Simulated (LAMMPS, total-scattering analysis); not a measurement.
# From input file to S(Q): 21SiO2-42TiO2-6ZrO2-31NiO (mol %)

Aim: a model of 21SiO2-42TiO2-6ZrO2-31NiO (mol %) on cooling, with the X-ray and neutron patterns it would give.

Method: classical molecular dynamics (LAMMPS) with the Morse and Coulomb pair potential with partial charges (Pedone, Malavasi, Menziani, Cormack and Segre, J. Phys. Chem. B 110, 11780 (2006)). Composition: Si 7.8, Ti 15.6, Zr 2.2, Ni 11.6, O 62.8 atom %; 1000 atoms.

## The run

The step of 2 fs has to resolve the fastest vibration, that of the lightest atoms and stiffest bonds. The random start is relaxed with capped moves and melted at fixed volume, so that it is forgotten as far as a few ps allow. The hottest part of the cooling also runs at fixed volume, because an open network can foam at zero pressure; below that the barostat finds the density. Long-range Coulomb forces go by PPPM, as in the potential's fit.

in.lmp:

```
# melt and quench of 21SiO2-42TiO2-6ZrO2-31NiO (mol %)
units metal
atom_style charge
boundary p p p
region box block 0 23.2484 0 23.2484 0 23.2484
create_box 5 box
mass 1 28.0850   # Si
mass 2 47.8670   # Ti
mass 3 91.2240   # Zr
mass 4 58.6934   # Ni
mass 5 15.9990   # O
create_atoms 1 random 78 3540 NULL overlap 1.5 maxtry 2000
create_atoms 2 random 156 3547 NULL overlap 1.5 maxtry 2000
create_atoms 3 random 22 3554 NULL overlap 1.5 maxtry 2000
create_atoms 4 random 116 3561 NULL overlap 1.5 maxtry 2000
create_atoms 5 random 628 3568 NULL overlap 1.5 maxtry 2000
pair_style hybrid/overlay pedone 5.5 coul/long 8.0
pair_coeff * * coul/long
pair_coeff 1 5 pedone 0.340554 2.006700 2.100000 1   # Si-O
pair_coeff 2 5 pedone 0.024235 2.254703 2.708943 1   # Ti-O
pair_coeff 3 5 pedone 0.206237 2.479675 2.436997 1   # Zr-O
pair_coeff 4 5 pedone 0.029356 2.679137 2.500754 3   # Ni-O
pair_coeff 5 5 pedone 0.042395 1.379316 3.618701 22   # O-O
set type 1 charge 2.4
set type 2 charge 2.4
set type 3 charge 2.4
set type 4 charge 1.2
set type 5 charge -1.2
kspace_style pppm 1.0e-4
neigh_modify delay 0 every 1 check yes
thermo_style custom step time temp pe press density
thermo_modify norm yes
timestep 0.002
thermo 100
minimize 1e-4 1e-4 200 2000
reset_timestep 0
velocity all create 3500 3541 mom yes dist gaussian
fix lim all nve/limit 0.05
fix lan all langevin 3500 3500 0.2 3542 zero yes
thermo 500
run 1000 post no
unfix lim
unfix lan
thermo 1333
fix md all nvt temp 3500 3500 0.2
run 4000 post no
unfix md
thermo 2166
fix md all nvt temp 3500 2200 0.2
run 4333 post no
unfix md
thermo 266
fix md all npt temp 2200 1800 0.2 iso 0 0 2
run 1333 post no
unfix md
thermo 1250
fix md all npt temp 1800 1800 0.2 iso 0 0 2
run 2500 post no
unfix md
print "== production at 1800 K"
dump d all custom 200 s0.traj id type xu yu zu
dump_modify d sort id format float %.3f
thermo 100
fix md all npt temp 1800 1800 0.2 iso 0 0 2
run 4000 post no
unfix md
undump d
[... 1 more blocks of the same form, at 900 K ...]
thermo 400
fix md all npt temp 900 300 0.2 iso 0 0 2
run 2000 post no
unfix md
thermo 1250
fix md all npt temp 300 300 0.2 iso 0 0 2
run 2500 post no
unfix md
print "== production at 300 K"
dump d all custom 200 s2.traj id type xu yu zu
dump_modify d sort id format float %.3f
thermo 100
fix md all npt temp 300 300 0.2 iso 0 0 2
run 4000 post no
unfix md
undump d
```

```console
$ lmp -in in.lmp -log none -nocite
```

```text
[a thinned log: between the lines shown up to 5 are left out unmarked, longer gaps are marked]
LAMMPS (22 Jul 2025 - Update 4)
Created orthogonal box = (0 0 0) to (23.2484 23.2484 23.2484)
Created 78 atoms
Created 156 atoms
Created 22 atoms
Created 116 atoms
Created 628 atoms
PPPM initialization ...
  G vector (1/distance) = 0.37643208
  grid = 24 24 24
  estimated relative force accuracy = 8.2595114e-05
   Step          Time           Temp          PotEng         Press         Density
         0   0              0              1.8549196      1027168.2      3.7690228
       100   0.2            0             -14.15245       26480.411      3.7690228
  Energy initial, next-to-last, final =
[... 8 lines left out ...]
   Step          Time           Temp          PotEng         Press         Density
[... 8 lines left out ...]
      6498   12.996         3110.5494     -13.766863      75134.635      3.7690228
[... 8 lines left out ...]
     10374   20.748         1927.1508     -13.973239     -3392.5392      3.2837984
[... 9 lines left out ...]
== production at 1800 K (one thermo line in eight is kept)
[... 23 lines left out ...]
== production at 900 K (one thermo line in eight is kept)
     22666   45.332         904.15712     -14.18292       3735.6024      3.3721474
[... 8 lines left out ...]
     26800   53.6           829.11067     -14.178974      1053.7287      3.3467792
[... 8 lines left out ...]
     28750   57.5           330.95425     -14.267815      437.6943       3.404066
     31166   62.332         288.01766     -14.270877     -2181.9619      3.3932496
Loop time of 11.4989 s on 1 MPI rank(s) for 2500 steps with 1000 atoms
== production at 300 K (one thermo line in eight is kept)
   Step          Time           Temp          PotEng         Press         Density
     31166   62.332         288.01766     -14.270877     -2182.3564      3.3932496
     31900   63.8           293.17904     -14.27126      -593.72228      3.4015762
     32700   65.4           291.2373      -14.270431      3096.1628      3.4124198
     33500   67             302.35259     -14.272144      197.40329      3.4053001
     34300   68.6           283.77154     -14.271928     -758.66656      3.398369
     35100   70.2           289.0261      -14.271538      1860.9225      3.4050785
Loop time of 18.4954 s on 1 MPI rank(s) for 4000 steps with 1000 atoms
```

Time and hardware: 2.7 min on 1 thread of Arm Neoverse V2, on a shared host, peak memory 0.1 GiB.

## Analysis

The totals are in Faber–Ziman form. Below 4 Å⁻¹ the partials are summed on the cell's own reciprocal vectors (from 0.26 Å⁻¹) and folded with a Gaussian of σ = 0.07 Å⁻¹; above it they are transforms of g(r) out to 12.1 Å, tapered over the last 40 %. X-rays take neutral-atom form factors, neutrons coherent lengths (Si 4.15071, Ti -3.37, Zr 7.16, Ni 10.3, O 5.8037 fm). G(r) = 4πrρ₀[g(r) − 1] carries the resolution of a Lorch-windowed transform up to 30 Å⁻¹. The patterns are simulated, not measured. The potential has fixed partial charges and no three-body term, so angles and changes of cation coordination with composition are its weak points, and some glasses come out too dense. Each stop is averaged over 20 frames.

| T (K) | state | density (g/cm³) | first clear X-ray maximum (Å⁻¹) | its height (X-ray) | first clear neutron maximum (Å⁻¹) | its height (neutron) | Si–O (Å) | O around Si | Ti–O (Å) | O on one former (%) | held | D over the elements, rough (10⁻⁹ m²/s) |
| --- | --- | --- | --- | --- | --- | --- | --- | --- | --- | --- | --- | --- |
| 1800 | viscous | 3.245 | 1.93 | 1.15 | 2.66 | 1.67 | 1.59 | 3.97 | 1.79 | 39.6 | pressure | 0.29 to 1.4 |
| 900 | rigid | 3.351 | 1.87 | 1.24 | 2.64 | 2.03 | 1.60 | 4.00 | 1.80 | 40.1 | pressure | - |
| 300 | rigid | 3.401 | 2.06 | 1.23 | 2.67 | 2.06 | 1.60 | 4.00 | 1.79 | 40.1 | pressure | - |

neutron S(Q):

```
Q (Å⁻¹)  1800 K  900 K  300 K
    0.8    0.05   0.15   0.18
    1.1    0.03  -0.03  -0.02
    1.4    0.12   0.01   0.03
    1.7    0.35   0.26   0.26
    2.0    0.37   0.43   0.43
    2.3    0.61   0.53   0.54
    2.6    1.61   1.95   1.89
    2.9    1.35   1.44   1.38
    3.2    1.07   0.95   0.97
    3.5    0.94   0.99   1.02
    3.8    0.88   0.84   0.91
    4.1    0.89   0.92   0.93
    4.4    0.97   1.01   1.01
    4.7    1.08   1.07   1.08
    5.0    1.09   1.09   1.09
    5.3    1.01   0.98   0.98
    5.6    0.96   0.91   0.88
    5.9    0.94   0.94   0.92
    6.2    0.97   0.97   0.96
    6.5    1.02   1.04   1.05
    6.8    1.06   1.10   1.13
    7.1    1.06   1.10   1.12
    7.4    1.02   1.03   1.05
    7.7    0.98   0.95   0.96
    8.0    0.93   0.90   0.87
    8.3    0.93   0.89   0.85
    8.6    0.95   0.92   0.89
    8.9    1.00   0.98   0.96
```

At 300 K the maxima of S(Q), Q in Å⁻¹ (height), are X-ray: 2.06 (1.23), 4.27 (1.47), 7.42 (1.10); neutron: 2.67 (2.06), 3.52 (1.02), 4.92 (1.10), 6.93 (1.14). Its shells:

```csv
pair,first peak (Å),g there,first minimum (Å),g there,neighbours,X-ray weight (f = Z),neutron weight
Si–O,1.60,19.6,2.06,0.00,"4.0 O per Si, 0.5 Si per O",0.06,0.10
Ti–O,1.79,14.1,2.66,0.06,"4.4 O per Ti, 1.1 Ti per O",0.18,-0.17
Ni–O,2.00,7.2,2.66,0.28,"4.5 O per Ni, 0.8 Ni per O",0.17,0.38
Zr–O,2.10,14.1,2.60,0.02,"6.0 O per Zr, 0.2 Zr per O",0.05,0.05
O–O,2.68,2.6,3.98,0.61,11.3,0.13,0.58
Ni–Ni,2.98,2.4,4.16,0.39,2.6,0.06,0.06
Zr–Ni,3.01,3.2,4.38,0.32,"3.0 Ni per Zr, 0.6 Zr per Ni",0.03,0.02
Si–Si,3.13,4.7,3.48,0.05,0.8,0.01,0.00
Si–Ni,3.24,3.7,3.92,0.42,"2.3 Ni per Si, 1.6 Si per Ni",0.04,0.03
Ti–Ni,3.31,2.7,4.12,0.54,"2.7 Ni per Ti, 3.6 Ti per Ni",0.12,-0.05
```

Bonded neighbours (only these pairs count: cutoffs Si–O 2.06 Å, Ti–O 2.66 Å, Zr–O 2.6 Å, Ni–O 2.66 Å): Si: 4 100 %; Ti: 4 69 %, 5 24 %, 6 6.9 %; Zr: 5 6.8 %, 6 89 %, 7 4.5 %; Ni: 3 5.8 %, 4 49 %, 5 38 %, 6 7.1 %; O: 2 45 %, 3 48 %, 4 6.8 %. For Ni–O g doesn't fall to zero at the cutoff, so those shares hang on where it is put. Bridging oxygens per network former of four or fewer bonds: Si: Q0 40 %, Q1 47 %, Q2 9.0 %, Q3 3.8 %. Oxygen by network formers bound (Si, B, P, Ge and Al count): none 55 %, one 40 %, two 4.8 %. O–Si–O peak at 110°, O–Ti–O peak at 106° and O–Zr–O peak at 88°. These counts come from 4 frames.

The tapered transform alone would put 1.75 at the neutron maximum of 2.67 Å⁻¹, where the reciprocal vectors give 2.06: a cut in r lowers sharp peaks, which is why the direct sum is used there.

**Reading.** From 1800 to 300 K the sample goes from a slowly flowing liquid to rigid on the time of the run, and the density goes from 3.245 to 3.401 g/cm³. The first Si–O shell holds 4.0 O at 1.60 Å, and g falls to nearly zero behind it. The first Ti–O shell holds 4.4 O at 1.79 Å, and g falls to nearly zero behind it. Anions around each cation, with the position of the first peak: Zr 6.0 (Zr–O 2.10 Å, to 2.60 Å), Ni 4.5 (Ni–O 2.00 Å, to 2.66 Å), Ti 4.4 (Ti–O 1.79 Å, to 2.66 Å) and Si 4.0 (Si–O 1.60 Å, to 2.06 Å). The weights that differ most between the probes (X-ray, neutron): O–O 0.13 and 0.58, Ti–O 0.18 and -0.17 and Ni–O 0.17 and 0.38. At 2.67 Å⁻¹ neutrons show a peak (2.06) where X-rays give 0.61: term by term, w(S − 1) with f = Z as a rough X-ray weight: O–O +1.45 against +0.34, Ti–O +0.51 against -0.57 and Ni–O -0.64 against -0.30 (neutron against X-ray). The first X-ray maximum, at 2.06 Å⁻¹, has Q r₁ = 3.3, far below the 7.7 of dense packing: it marks order on a period of 3.1 Å, between structural units. The first sharp X-ray peak moves from 1.93 to 2.06 Å⁻¹ and rises from 1.15 to 1.23. The quench is many orders of magnitude faster than melt spinning, so the glass is little relaxed.

[Logs are printed without paths, hosts, clocks, repeated set-up lines and the standing remarks that a program may print on its own settings, such as how far it seeks lower states.]
